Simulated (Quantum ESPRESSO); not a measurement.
# KNiF3: parallel and opposed starts, part 3 of 3

Wanted: the moments of KNiF3 and the energy of each order that was tried.

Quantum ESPRESSO 7.5; PBE with U = 6 eV on Ni d (ortho-atomic projectors); plane waves with GBRV 1.5 PBE potentials, no spin-orbit coupling.

So far, absolute magnetization (μB): step 2 (run 1 (ferro +)) 2.02.

The database entry behind the starting cell differs from later determinations by our own check (about 0.35 % short), so it need not match the best structure at ambient conditions.

### 5. Run 4 (antiferro q=(0,0,1/2) +−)

The cell is doubled to 10 atoms to hold this order.

The input, pw.in:

```
&CONTROL
  calculation = 'scf'
  prefix = 'pwscf'
  outdir = './tmp'
  pseudo_dir = './pseudo'
  disk_io = 'nowf'
/
&SYSTEM
  ibrav = 0
  celldm(1) = 8
  nat = 10
  ntyp = 4
  ecutwfc = 40
  ecutrho = 280
  nbnd = 62
  occupations = 'smearing'
  smearing = 'fd'
  degauss = 0.00367493
  nspin = 2
  starting_magnetization(1) = 0
  starting_magnetization(2) = 0.1111
  starting_magnetization(3) = -0.1111
  starting_magnetization(4) = 0
/
&ELECTRONS
  conv_thr = 2d-08
  electron_maxstep = 150
  mixing_beta = 0.3
/
ATOMIC_SPECIES
K      39.0983 k_pbe_v1.4.uspp.F.UPF
Ni1    58.6934 ni_pbe_v1.4.uspp.F.UPF
Ni2    58.6934 ni_pbe_v1.4.uspp.F.UPF
F      18.9984 f_pbe_v1.4.uspp.F.UPF
CELL_PARAMETERS alat
   0.9448630623129    0.0000000000000    0.0000000000000
   0.0000000000000    0.9448630623129    0.0000000000000
   0.0000000000000    0.0000000000000    1.8897261246258
ATOMIC_POSITIONS crystal
K       0.0000000000    0.0000000000    0.0000000000
K       0.0000000000    0.0000000000    0.5000000000
Ni1     0.5000000000    0.5000000000    0.2500000000
Ni2     0.5000000000    0.5000000000    0.7500000000
F       0.5000000000    0.5000000000    0.0000000000
F       0.5000000000    0.5000000000    0.5000000000
F       0.0000000000    0.5000000000    0.2500000000
F       0.0000000000    0.5000000000    0.7500000000
F       0.5000000000    0.0000000000    0.2500000000
F       0.5000000000    0.0000000000    0.7500000000
K_POINTS automatic
6 6 3 0 0 0
HUBBARD {ortho-atomic}
U Ni1-3d 6.0000
U Ni2-3d 6.0000
```

Started as:

```sh
$ OMP_NUM_THREADS=1 mpirun -n 4 pw.x -nk 4 -in pw.in > pw.out
```

Log:

```text
     [... lines left out ...]
Program PWSCF v.7.5 starts
     [... lines left out ...]
     number of atoms/cell      =           10
     [... lines left out ...]
     number of electrons       =        96.00
     number of Kohn-Sham states=           62
     kinetic-energy cutoff     =      40.0000  Ry
     charge density cutoff     =     280.0000  Ry
     scf convergence threshold =      2.0E-08
     [... lines left out ...]
     16 Sym. Ops., with inversion, found ( 8 have fractional translation)
     [... lines left out ...]
     number of k points=    20  Fermi-Dirac smearing, width (Ry)=  0.0037
     [... lines left out ...]
     iteration # 13     ecut=    40.00 Ry     beta= 0.30
     [... lines left out ...]
     Magnetic moment per site  (integrated on atomic sphere of radius R)
     atom   1 (R=0.276)  charge=  7.6253  magn=  0.0000
     atom   2 (R=0.276)  charge=  7.6253  magn=  0.0000
     atom   3 (R=0.195)  charge= 15.3808  magn=  1.7640
     atom   4 (R=0.195)  charge= 15.3808  magn= -1.7640
     atom   5 (R=0.195)  charge=  6.5323  magn=  0.0000
     atom   6 (R=0.195)  charge=  6.5323  magn=  0.0000
     atom   7 (R=0.195)  charge=  6.5338  magn=  0.0477
     atom   8 (R=0.195)  charge=  6.5338  magn= -0.0477
     atom   9 (R=0.195)  charge=  6.5338  magn=  0.0477
     atom  10 (R=0.195)  charge=  6.5338  magn= -0.0477
     [... lines left out ...]
     Tr[ns(  3)] (up, down, total) =   4.98731  3.17195  8.15926
     [... lines left out ...]
     Tr[ns(  4)] (up, down, total) =   3.17195  4.98731  8.15926
     [... lines left out ...]
     the Fermi energy is     7.6611 ev
!    total energy              =   -1092.75655652 Ry
     estimated scf accuracy    <          1.7E-09 Ry
     smearing contrib. (-TS)   =      -0.00000000 Ry
     [... lines left out ...]
     total magnetization       =    -0.00 Bohr mag/cell
     absolute magnetization    =     3.97 Bohr mag/cell
     convergence has been achieved in  13 iterations
```

The job ended after 53 s (4 MPI ranks of AMD EPYC 9R14 (Zen 4), shared host; peak memory 0.81 GiB; 3.5 min of CPU time).

Read from the output:

| Property | Result |
| --- | --- |
| smearing term TS | 3.56e-16 eV |
| magnetization | 0 μB |
| absolute magnetization | 3.969 μB |
| final state | antiferromagnetic |
| largest moment | 1.764 μB |

### 6. Start 5: no spin polarisation

The input, pw.in:

```
&CONTROL
  calculation = 'scf'
  prefix = 'pwscf'
  outdir = './tmp'
  pseudo_dir = './pseudo'
  disk_io = 'nowf'
/
&SYSTEM
  ibrav = 0
  celldm(1) = 8
  nat = 5
  ntyp = 3
  ecutwfc = 40
  ecutrho = 280
  nbnd = 33
  occupations = 'smearing'
  smearing = 'fd'
  degauss = 0.00367493
/
&ELECTRONS
  conv_thr = 1d-08
  electron_maxstep = 150
  mixing_beta = 0.3
/
ATOMIC_SPECIES
K      39.0983 k_pbe_v1.4.uspp.F.UPF
Ni     58.6934 ni_pbe_v1.4.uspp.F.UPF
F      18.9984 f_pbe_v1.4.uspp.F.UPF
CELL_PARAMETERS alat
   0.9448630623129    0.0000000000000    0.0000000000000
   0.0000000000000    0.9448630623129    0.0000000000000
   0.0000000000000    0.0000000000000    0.9448630623129
ATOMIC_POSITIONS crystal
K       0.0000000000    0.0000000000    0.0000000000
Ni      0.5000000000    0.5000000000    0.5000000000
F       0.5000000000    0.5000000000    0.0000000000
F       0.0000000000    0.5000000000    0.5000000000
F       0.5000000000    0.0000000000    0.5000000000
K_POINTS automatic
6 6 6 0 0 0
HUBBARD {ortho-atomic}
U Ni-3d 6.0000
```

Log:

```text
     [... lines left out ...]
Program PWSCF v.7.5 starts
     [... lines left out ...]
     number of atoms/cell      =            5
     [... lines left out ...]
     number of electrons       =        48.00
     number of Kohn-Sham states=           33
     kinetic-energy cutoff     =      40.0000  Ry
     charge density cutoff     =     280.0000  Ry
     scf convergence threshold =      1.0E-08
     [... lines left out ...]
     48 Sym. Ops., with inversion, found
     [... lines left out ...]
     number of k points=    20  Fermi-Dirac smearing, width (Ry)=  0.0037
     [... lines left out ...]
     iteration # 12     ecut=    40.00 Ry     beta= 0.30
     [... lines left out ...]
     Tr[ns(  2)] =   8.44000
     [... lines left out ...]
     the Fermi energy is     6.8619 ev
!    total energy              =    -546.19008634 Ry
     estimated scf accuracy    <          7.5E-09 Ry
     smearing contrib. (-TS)   =      -0.00109057 Ry
     [... lines left out ...]
     convergence has been achieved in  12 iterations
```

Elapsed: 7.3 s, on 4 MPI ranks; peak memory 0.41 GiB; 26 s of CPU time.

Numbers from this step:

```yaml
smearing_term_ts: 0.01484 eV
final_state: non-magnetic (no spin polarisation)
```

### 7. The states side by side

An order is kept where moments of 0.15 μB or more survive with the typed signs; meshes match where a doubled cell samples the same k points as the first cell.

Orders:

| start | final state | typed order kept | energy over the lowest (meV a seeded atom) | largest site moment (μB) | net moment (μB a cell of the first run) | mesh matched | CPU time (s) |
| --- | --- | --- | --- | --- | --- | --- | --- |
| ferro + | ferromagnetic | yes | 67.23 | 1.776 | 2 | yes | 48.25 |
| antiferro q=(0,1/2,1/2) +- | antiferromagnetic | yes | 20.86 | 1.753 | 0 | yes | 293.5 |
| antiferro q=(1/2,1/2,1/2) +- | antiferromagnetic | yes | 0 | 1.742 | 0 | yes | 164.4 |
| antiferro q=(0,0,1/2) +- | antiferromagnetic | yes | 43.29 | 1.764 | 0 | yes | 211.2 |
| no spin polarisation | non-magnetic | - | 2604 | 0 | 0 | yes | 26.4 |

### 8. Occupations of the corrected shells in the lowest state

Occupations of the Hubbard shells:

| block | type | shell | spin | electrons | occupation numbers |
| --- | --- | --- | --- | --- | --- |
| 3 | Ni1 | 3d | up | 4.985 | 0.996 0.996 0.998 0.998 0.998 |
| 3 | Ni1 | 3d | down | 3.187 | 0.101 0.101 0.995 0.995 0.995 |
| 4 | Ni2 | 3d | up | 3.187 | 0.101 0.101 0.995 0.995 0.995 |
| 4 | Ni2 | 3d | down | 4.985 | 0.996 0.996 0.998 0.998 0.998 |

### 9. Summary of results

```json
{
 "lowest state found": "antiferromagnetic (from antiferro q=(1/2,1/2,1/2) +-)",
 "largest site moment": "1.74 μB",
 "next state with moments": "antiferromagnetic, 20.9 meV a seeded atom higher",
 "state without moments (under the same U)": "2604 meV a seeded atom higher"
}
```

In words: Under a U the spinless run pays the Hubbard penalty of a partly filled shell, so its energy overstates what forming the moments gains. Only these 5 starts were compared; other wavevectors, canted and longer-period orders were not. In another run degenerate orbitals of a corrected shell are partly filled, so under the U its energy may be too high.

[Logs and program files are shortened in this print: banners, set-up blocks, solver, clock and traceback lines can be left out without a mark of their own.]

[Logs are printed without paths, hosts, clocks, repeated set-up lines and the standing remarks that a program may print on its own settings, such as how far it seeks lower states.]

[Hosts, paths, dates, database ids (printed as entryN), source tags and the programs' standing remarks are cut or masked in the printed files.]

[Where a cell is said to come from a database of computed structures, the database is the Materials Project.]
